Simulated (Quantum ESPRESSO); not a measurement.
**Li2CoCl4: magnetism against volume**

Wanted: the trend of the moments of Li2CoCl4 with volume.

Program: Quantum ESPRESSO 7.5. Level of theory: PBE with U = 3.5 eV on Co d (ortho-atomic projectors); plane waves with GBRV 1.5 PBE potentials, no spin-orbit coupling. Results are calculated unless marked as measured.

### Step 1. Set-up

It takes space group Cmmm (No. 65, orthorhombic). Conventional cell: a = 7.238 Å, b = 9.831 Å, c = 3.589 Å, α = 90.00°, β = 90.00°, γ = 90.00°. Nearest to Li lie 6 Cl at 2.46 to 2.55 Å. Nearest to Co lie 6 Cl at 2.30 to 2.44 Å. Nearest to Cl lie 2 Co at 2.44 Å and 2 Li at 2.46 Å. Cl has 1 Co at 2.30 Å and 4 Li at 2.55 Å nearest. Farther neighbours and most contacts between anions are not listed.

The cell comes from Materials Project 2023-11-01, a database of computed structures, and need not be the stable phase.

### Step 2. Volume 0.92, ferro +

All lengths scale alike; the factor is that of the volume. Atoms keep their fractional places. Seeded atoms are those given a starting moment.

File pw.in:

```
&CONTROL
  calculation = 'scf'
  prefix = 'pwscf'
  outdir = './tmp'
  pseudo_dir = './pseudo'
  disk_io = 'nowf'
  tprnfor = .true.
  tstress = .true.
/
&SYSTEM
  ibrav = 0
  celldm(1) = 8
  nat = 7
  ntyp = 3
  ecutwfc = 40
  ecutrho = 280
  nbnd = 38
  occupations = 'smearing'
  smearing = 'fd'
  degauss = 0.00367493
  nspin = 2
  starting_magnetization(1) = 0
  starting_magnetization(2) = 0.1765
  starting_magnetization(3) = 0
/
&ELECTRONS
  conv_thr = 1.4d-08
  electron_maxstep = 150
  mixing_beta = 0.3
/
ATOMIC_SPECIES
Li      6.9400 li_pbe_v1.4.uspp.F.UPF
Co     58.9332 co_pbe_v1.2.uspp.F.UPF
Cl     35.4500 cl_pbe_v1.4.uspp.F.UPF
CELL_PARAMETERS alat
   0.8314829492382   -1.1293065691954    0.0000000000000
   0.8314829492382    1.1293065691954    0.0000000000000
   0.0000000000000    0.0000000000000    0.8246500760546
ATOMIC_POSITIONS crystal
Li      0.5000000000    0.0000000000    0.5000000000
Li      0.0000000000    0.5000000000    0.5000000000
Co      0.0000000000    0.0000000000    0.0000000000
Cl      0.7713001700    0.7713001700    0.5000000000
Cl      0.7664696000    0.2335304000    0.0000000000
Cl      0.2286998300    0.2286998300    0.5000000000
Cl      0.2335304000    0.7664696000    0.0000000000
K_POINTS automatic
6 6 6 0 0 0
HUBBARD {ortho-atomic}
U Co-3d 3.5000
```

Command:

```console
$ OMP_NUM_THREADS=1 mpirun -n 4 pw.x -nk 4 -in pw.in > pw.out
```

The program printed:

```text
Program PWSCF v.7.5 starts

     Message from routine setup:
     using ibrav=0 with symmetry is DISCOURAGED, use correct ibrav instead

     K-points division:     npool     =       4
     Subspace diagonalization in iterative solution of the eigenvalue problem:

     bravais-lattice index     =            0
     lattice parameter (alat)  =       8.0000  a.u.
     unit-cell volume          =     792.9300 (a.u.)^3
     number of atoms/cell      =            7
     number of atomic types    =            3
     number of electrons       =        51.00
     number of Kohn-Sham states=           38
     kinetic-energy cutoff     =      40.0000  Ry
     charge density cutoff     =     280.0000  Ry
     scf convergence threshold =      1.4E-08
     mixing beta               =       0.3000
     number of iterations used =            8  plain     mixing
     Exchange-correlation=  SLA  PW   PBX  PBC
                           (   1   4   3   4   0   0   0)
     Hubbard projectors: ortho-atomic
     Hubbard parameters of DFT+U (Dudarev formulation) in eV:
     U(Co-3d) =  3.5000

     Internal variables: lda_plus_u =T, lda_plus_u_kind = 0

     Internal variables: orbital_resolved =F, hub_pot_fix =F, apply_U = F

     celldm(1)=   8.000000  celldm(2)=   0.000000  celldm(3)=   0.000000
     celldm(4)=   0.000000  celldm(5)=   0.000000  celldm(6)=   0.000000

     crystal axes: (cart. coord. in units of alat)
               a(1) = (   0.831483  -1.129307   0.000000 )
               a(2) = (   0.831483   1.129307   0.000000 )
               a(3) = (   0.000000   0.000000   0.824650 )

     reciprocal axes: (cart. coord. in units 2 pi/alat)
               b(1) = (  0.601335 -0.442750  0.000000 )
               b(2) = (  0.601335  0.442750 -0.000000 )
               b(3) = ( -0.000000  0.000000  1.212636 )

     PseudoPot. # 1 for Li read from file:
     li_pbe_v1.4.uspp.F.UPF
     Pseudo is Ultrasoft, Zval =  3.0

     PseudoPot. # 2 for Co read from file:
     co_pbe_v1.2.uspp.F.UPF
     Pseudo is Ultrasoft + core correction, Zval = 17.0

     PseudoPot. # 3 for Cl read from file:
     cl_pbe_v1.4.uspp.F.UPF
     Pseudo is Ultrasoft + core correction, Zval =  7.0

     atomic species   valence    mass     pseudopotential
     Li                3.00     6.94000     Li( 1.00)
     Co               17.00    58.93320     Co( 1.00)
     Cl                7.00    35.45000     Cl( 1.00)

     Starting magnetic structure
     atomic species   magnetization
     Li              0.000
     Co              0.176
     Cl              0.000

      8 Sym. Ops., with inversion, found

   Cartesian axes

     site n.     atom                  positions (alat units)
         1        Li     tau(   1) = (   0.4157415  -0.5646533   0.4123250  )
         2        Li     tau(   2) = (   0.4157415   0.5646533   0.4123250  )
         3        Co     tau(   3) = (   0.0000000   0.0000000   0.0000000  )
         4        Cl     tau(   4) = (   1.2826459   0.0000000   0.4123250  )
         5        Cl     tau(   5) = (   0.8314829  -0.6018517   0.0000000  )
         6        Cl     tau(   6) = (   0.3803200   0.0000000   0.4123250  )
         7        Cl     tau(   7) = (   0.8314829   0.6018517   0.0000000  )

     number of k points=    52  Fermi-Dirac smearing, width (Ry)=  0.0037
                       cart. coord. in units 2pi/alat
        k(    1) = (   0.0000000   0.0000000   0.0000000), wk =   0.0046296
        k(    2) = (   0.0000000   0.0000000   0.2021059), wk =   0.0092593
        k(    3) = (   0.0000000   0.0000000   0.4042119), wk =   0.0092593
        k(    4) = (   0.0000000   0.0000000  -0.6063178), wk =   0.0046296
        k(    5) = (   0.1002225   0.0737916   0.0000000), wk =   0.0185185
        [... 47 further k-points ...]

     Dense  grid:    62793 G-vectors     FFT dimensions: (  60,  60,  36)

     Smooth grid:    27105 G-vectors     FFT dimensions: (  45,  45,  27)

     Check: negative core charge=   -0.000011
     Generating pointlists ...
     new r_m :   0.2334 (alat units)  1.8670 (a.u.) for type    1
     new r_m :   0.2176 (alat units)  1.7406 (a.u.) for type    2
     new r_m :   0.2176 (alat units)  1.7406 (a.u.) for type    3

     Initial potential from superposition of free atoms

     starting charge      49.0985, renormalised to      51.0000

     negative rho (up, down):  3.077E-02 3.086E-02

     STARTING HUBBARD OCCUPATIONS:

     =================== HUBBARD OCCUPATIONS ===================
     ------------------------ ATOM    3 ------------------------
     Tr[ns(  3)] (up, down, total) =   5.00000  2.00000  7.00000
     Atomic magnetic moment for atom   3 =   3.00000
     [... lines left out ...]
     Number of occupied Hubbard levels =    7.0000

     Atomic wfc used for Hubbard projectors are orthogonalized

     Starting wfcs are   39 randomized atomic wfcs

     Self-consistent Calculation

     iteration #  1     ecut=    40.00 Ry     beta= 0.30
     Davidson diagonalization with overlap
     ethr =  1.00E-02,  avg # of iterations =  6.4

     =================== HUBBARD OCCUPATIONS ===================
     ------------------------ ATOM    3 ------------------------
     Tr[ns(  3)] (up, down, total) =   4.57915  0.76442  5.34357
     Atomic magnetic moment for atom   3 =   3.81473
     [... lines left out ...]
     Number of occupied Hubbard levels =    5.3436

     negative rho (up, down):  3.052E-02 3.041E-02

     total energy              =    -458.56057827 Ry
     estimated scf accuracy    <       7.07185115 Ry

     total magnetization       =     3.78 Bohr mag/cell
     absolute magnetization    =     4.08 Bohr mag/cell

     iteration #  2     ecut=    40.00 Ry     beta= 0.30
     Davidson diagonalization with overlap
     ethr =  1.00E-02,  avg # of iterations =  3.1

     negative rho (up, down):  3.006E-02 2.988E-02

     total energy              =    -459.91552674 Ry
     estimated scf accuracy    <      10.85217817 Ry

     total magnetization       =     0.86 Bohr mag/cell
     absolute magnetization    =     0.89 Bohr mag/cell

     [... further iterations left out ...]

     iteration # 19     ecut=    40.00 Ry     beta= 0.30
     Davidson diagonalization with overlap
     ethr =  1.81E-09,  avg # of iterations =  2.0

     negative rho (up, down):  2.888E-02 2.815E-02

     total energy              =    -461.15456827 Ry
     estimated scf accuracy    <       0.00000003 Ry

     total magnetization       =     3.00 Bohr mag/cell
     absolute magnetization    =     3.05 Bohr mag/cell

     iteration # 20     ecut=    40.00 Ry     beta= 0.30
     Davidson diagonalization with overlap
     ethr =  5.68E-11,  avg # of iterations =  5.3

     negative rho (up, down):  2.888E-02 2.814E-02

     Magnetic moment per site  (integrated on atomic sphere of radius R)
     atom   1 (R=0.233)  charge=  2.2776  magn=  0.0010
     atom   2 (R=0.233)  charge=  2.2776  magn=  0.0010
     atom   3 (R=0.218)  charge= 14.8557  magn=  2.5196
     atom   4 (R=0.218)  charge=  4.8195  magn=  0.0876
     atom   5 (R=0.218)  charge=  4.8319  magn=  0.0505
     atom   6 (R=0.218)  charge=  4.8195  magn=  0.0876
     atom   7 (R=0.218)  charge=  4.8319  magn=  0.0505

     End of self-consistent calculation

     =================== HUBBARD OCCUPATIONS ===================
     ------------------------ ATOM    3 ------------------------
     Tr[ns(  3)] (up, down, total) =   4.97218  2.39124  7.36342
     Atomic magnetic moment for atom   3 =   2.58094
     [... lines left out ...]
     Number of occupied Hubbard levels =    7.3634

     Number of k-points >= 100: set verbosity='high' to print the bands.

     the Fermi energy is     6.0578 ev

!    total energy              =    -461.15456830 Ry
     estimated scf accuracy    <          9.6E-09 Ry
     smearing contrib. (-TS)   =      -0.00000000 Ry
     internal energy E=F+TS    =    -461.15456830 Ry

     The total energy is F=E-TS. E is the sum of the following terms:
     one-electron contribution =    -356.86883871 Ry
     hartree contribution      =     194.66513881 Ry
     xc contribution           =     -77.78591512 Ry
     ewald contribution        =    -221.21719813 Ry
     Hubbard energy            =       0.05224485 Ry

     total magnetization       =     3.00 Bohr mag/cell
     absolute magnetization    =     3.05 Bohr mag/cell

     convergence has been achieved in  20 iterations

     negative rho (up, down):  2.888E-02 2.814E-02

     Forces acting on atoms (cartesian axes, Ry/au):

     atom    1 type  1   force =     0.00000000    0.00000000    0.00000000
     atom    2 type  1   force =     0.00000000    0.00000000    0.00000000
     atom    3 type  2   force =     0.00000000    0.00000000    0.00000000
     atom    4 type  3   force =    -0.04015530   -0.00000000   -0.00000000
     atom    5 type  3   force =    -0.00000000    0.06313574    0.00000000
     atom    6 type  3   force =     0.04015530    0.00000000   -0.00000000
     atom    7 type  3   force =     0.00000000   -0.06313574    0.00000000

     Total force =     0.105817     Total SCF correction =     0.000197

     Computing stress (Cartesian axis) and pressure

     negative rho (up, down):  2.888E-02 2.814E-02
          total   stress  (Ry/bohr**3)                   (kbar)     P=      103.54
   0.00053138   0.00000000   0.00000000           78.17        0.00        0.00
  -0.00000000   0.00096682   0.00000000           -0.00      142.22        0.00
   0.00000000   0.00000000   0.00061329            0.00        0.00       90.22

=------------------------------------------------------------------------------=
   JOB DONE.
=------------------------------------------------------------------------------=
```

Wall time 2.2 min (4 MPI ranks of Arm Neoverse V2, shared host); peak memory 0.81 GiB.

Spin moment in the atom's sphere by atom:

```tsv
atom	spin moment in the atom's sphere (μB)
Li1	0.00
Li2	0.00
Co3	2.52
Cl4	0.09
Cl5	0.05
Cl6	0.09
Cl7	0.05
```

Numbers from this step:

| Property | Result |
| --- | --- |
| smearing term TS | 1.05e-10 eV |
| pressure | 10.35 GPa |
| magnetization | 3 μB |
| absolute magnetization | 3.054 μB |
| final state | ferromagnetic |

### Step 3. Volume 0.92, antiferro q=(0,0,1/2) +-

The wavevector q is in fractions of the reciprocal vectors of the crystal's primitive cell, as the cells of these inputs are built from it; moments change sign between cells as cos(2π q·R).

File pw.in:

```
&CONTROL
  calculation = 'scf'
  prefix = 'pwscf'
  outdir = './tmp'
  pseudo_dir = './pseudo'
  disk_io = 'nowf'
  tprnfor = .true.
  tstress = .true.
/
&SYSTEM
  ibrav = 0
  celldm(1) = 8
  nat = 14
  ntyp = 4
  ecutwfc = 40
  ecutrho = 280
  nbnd = 68
  occupations = 'smearing'
  smearing = 'fd'
  degauss = 0.00367493
  nspin = 2
  starting_magnetization(1) = 0
  starting_magnetization(2) = 0.1765
  starting_magnetization(3) = -0.1765
  starting_magnetization(4) = 0
/
&ELECTRONS
  conv_thr = 2.8d-08
  electron_maxstep = 150
  mixing_beta = 0.3
/
ATOMIC_SPECIES
Li      6.9400 li_pbe_v1.4.uspp.F.UPF
Co1    58.9332 co_pbe_v1.2.uspp.F.UPF
Co2    58.9332 co_pbe_v1.2.uspp.F.UPF
Cl     35.4500 cl_pbe_v1.4.uspp.F.UPF
CELL_PARAMETERS alat
   0.8314829492382   -1.1293065691954    0.0000000000000
   0.8314829492382    1.1293065691954    0.0000000000000
   0.0000000000000    0.0000000000000    1.6493001521115
ATOMIC_POSITIONS crystal
Li      0.5000000000    0.0000000000    0.2500000000
Li      0.5000000000    0.0000000000    0.7500000000
Li      0.0000000000    0.5000000000    0.2500000000
Li      0.0000000000    0.5000000000    0.7500000000
Co1     0.0000000000    0.0000000000    0.0000000000
Co2     0.0000000000    0.0000000000    0.5000000000
Cl      0.7713001700    0.7713001700    0.2500000000
Cl      0.7713001700    0.7713001700    0.7500000000
Cl      0.7664696000    0.2335304000    0.0000000000
Cl      0.7664696000    0.2335304000    0.5000000000
Cl      0.2286998300    0.2286998300    0.2500000000
Cl      0.2286998300    0.2286998300    0.7500000000
Cl      0.2335304000    0.7664696000    0.0000000000
Cl      0.2335304000    0.7664696000    0.5000000000
K_POINTS automatic
6 6 3 0 0 0
HUBBARD {ortho-atomic}
U Co1-3d 3.5000
U Co2-3d 3.5000
```

The program printed:

```text
     [... lines left out ...]
Program PWSCF v.7.5 starts
     [... lines left out ...]
     number of atoms/cell      =           14
     [... lines left out ...]
     number of electrons       =       102.00
     number of Kohn-Sham states=           68
     kinetic-energy cutoff     =      40.0000  Ry
     charge density cutoff     =     280.0000  Ry
     scf convergence threshold =      2.8E-08
     [... lines left out ...]
      8 Sym. Ops., with inversion, found
     [... lines left out ...]
     number of k points=    26  Fermi-Dirac smearing, width (Ry)=  0.0037
     [... lines left out ...]
     iteration # 14     ecut=    40.00 Ry     beta= 0.30
     [... lines left out ...]
     Magnetic moment per site  (integrated on atomic sphere of radius R)
     atom   1 (R=0.233)  charge=  2.2787  magn=  0.0000
     atom   2 (R=0.233)  charge=  2.2787  magn=  0.0000
     atom   3 (R=0.233)  charge=  2.2787  magn=  0.0000
     atom   4 (R=0.233)  charge=  2.2787  magn=  0.0000
     atom   5 (R=0.218)  charge= 14.8570  magn=  2.5028
     atom   6 (R=0.218)  charge= 14.8570  magn= -2.5028
     atom   7 (R=0.218)  charge=  4.8172  magn= -0.0000
     atom   8 (R=0.218)  charge=  4.8172  magn= -0.0000
     atom   9 (R=0.218)  charge=  4.8312  magn=  0.0286
     atom  10 (R=0.218)  charge=  4.8312  magn= -0.0286
     atom  11 (R=0.218)  charge=  4.8172  magn= -0.0000
     atom  12 (R=0.218)  charge=  4.8172  magn= -0.0000
     atom  13 (R=0.218)  charge=  4.8312  magn=  0.0286
     atom  14 (R=0.218)  charge=  4.8312  magn= -0.0286
     [... lines left out ...]
     Tr[ns(  5)] (up, down, total) =   4.96657  2.40374  7.37031
     [... lines left out ...]
     Tr[ns(  6)] (up, down, total) =   2.40375  4.96657  7.37032
     [... lines left out ...]
     the Fermi energy is     5.9145 ev
!    total energy              =    -922.29309679 Ry
     estimated scf accuracy    <          7.3E-09 Ry
     smearing contrib. (-TS)   =      -0.00000000 Ry
     [... lines left out ...]
     total magnetization       =     0.00 Bohr mag/cell
     absolute magnetization    =     5.72 Bohr mag/cell
     convergence has been achieved in  14 iterations
     [... lines left out ...]
     Total force =     0.150829     Total SCF correction =     0.000066
     [... lines left out ...]
          total   stress  (Ry/bohr**3)                   (kbar)     P=      101.03
     [... lines left out ...]
```

The job ended after 4.6 min (4 MPI ranks; peak memory 1.5 GiB; 18 min of CPU time).

Spin moment in the atom's sphere by atom:

```tsv
atom	spin moment in the atom's sphere (μB)
Li1	0.00
Li2	0.00
Li3	0.00
Li4	0.00
Co5	2.50
Co6	-2.50
Cl7	0.00
Cl8	0.00
Cl9	0.03
Cl10	-0.03
Cl11	0.00
Cl12	0.00
Cl13	0.03
Cl14	-0.03
```

Read from the output:

```
smearing term TS       : 9.27e-10 eV
pressure               : 10.10 GPa
magnetization          : 0 μB
absolute magnetization : 5.718 μB
final state            : antiferromagnetic
```

### Step 4. Volume 0.92, no spin polarisation

File pw.in:

```
&CONTROL
  calculation = 'scf'
  prefix = 'pwscf'
  outdir = './tmp'
  pseudo_dir = './pseudo'
  disk_io = 'nowf'
  tprnfor = .true.
  tstress = .true.
/
&SYSTEM
  ibrav = 0
  celldm(1) = 8
  nat = 7
  ntyp = 3
  ecutwfc = 40
  ecutrho = 280
  nbnd = 36
  occupations = 'smearing'
  smearing = 'fd'
  degauss = 0.00367493
/
&ELECTRONS
  conv_thr = 1.4d-08
  electron_maxstep = 150
  mixing_beta = 0.3
/
ATOMIC_SPECIES
Li      6.9400 li_pbe_v1.4.uspp.F.UPF
Co     58.9332 co_pbe_v1.2.uspp.F.UPF
Cl     35.4500 cl_pbe_v1.4.uspp.F.UPF
CELL_PARAMETERS alat
   0.8314829492382   -1.1293065691954    0.0000000000000
   0.8314829492382    1.1293065691954    0.0000000000000
   0.0000000000000    0.0000000000000    0.8246500760546
ATOMIC_POSITIONS crystal
Li      0.5000000000    0.0000000000    0.5000000000
Li      0.0000000000    0.5000000000    0.5000000000
Co      0.0000000000    0.0000000000    0.0000000000
Cl      0.7713001700    0.7713001700    0.5000000000
Cl      0.7664696000    0.2335304000    0.0000000000
Cl      0.2286998300    0.2286998300    0.5000000000
Cl      0.2335304000    0.7664696000    0.0000000000
K_POINTS automatic
6 6 6 0 0 0
HUBBARD {ortho-atomic}
U Co-3d 3.5000
```

The program printed:

```text
     [... lines left out ...]
Program PWSCF v.7.5 starts
     [... lines left out ...]
     number of atoms/cell      =            7
     [... lines left out ...]
     number of electrons       =        51.00
     number of Kohn-Sham states=           36
     kinetic-energy cutoff     =      40.0000  Ry
     charge density cutoff     =     280.0000  Ry
     scf convergence threshold =      1.4E-08
     [... lines left out ...]
      8 Sym. Ops., with inversion, found
     [... lines left out ...]
     number of k points=    52  Fermi-Dirac smearing, width (Ry)=  0.0037
     [... lines left out ...]
     iteration # 14     ecut=    40.00 Ry     beta= 0.30
     [... lines left out ...]
     Tr[ns(  3)] =   7.69955
     [... lines left out ...]
     the Fermi energy is     6.5615 ev
!    total energy              =    -461.06454534 Ry
     estimated scf accuracy    <          3.4E-09 Ry
     smearing contrib. (-TS)   =      -0.00292116 Ry
     [... lines left out ...]
     convergence has been achieved in  14 iterations
     [... lines left out ...]
     Total force =     0.028384     Total SCF correction =     0.000113
     [... lines left out ...]
          total   stress  (Ry/bohr**3)                   (kbar)     P=       50.87
     [... lines left out ...]
```

The job ended after 50 s (4 MPI ranks; peak memory 0.65 GiB; 3.3 min of CPU time).

Read from the output:

```
smearing term TS : 0.03974 eV
pressure         : 5.088 GPa
final state      : non-magnetic (no spin polarisation)
```

(Part 1 of 2 ends here.)

[Logs and program files are shortened in this print: banners, set-up blocks, solver, clock and traceback lines can be left out without a mark of their own.]

[Logs are printed without paths, hosts, clocks, repeated set-up lines and the standing remarks that a program may print on its own settings, such as how far it seeks lower states.]

[Hosts, paths, dates, database ids (printed as entryN), source tags and the programs' standing remarks are cut or masked in the printed files.]

[Where a cell is said to come from a database of computed structures, the database is the Materials Project.]
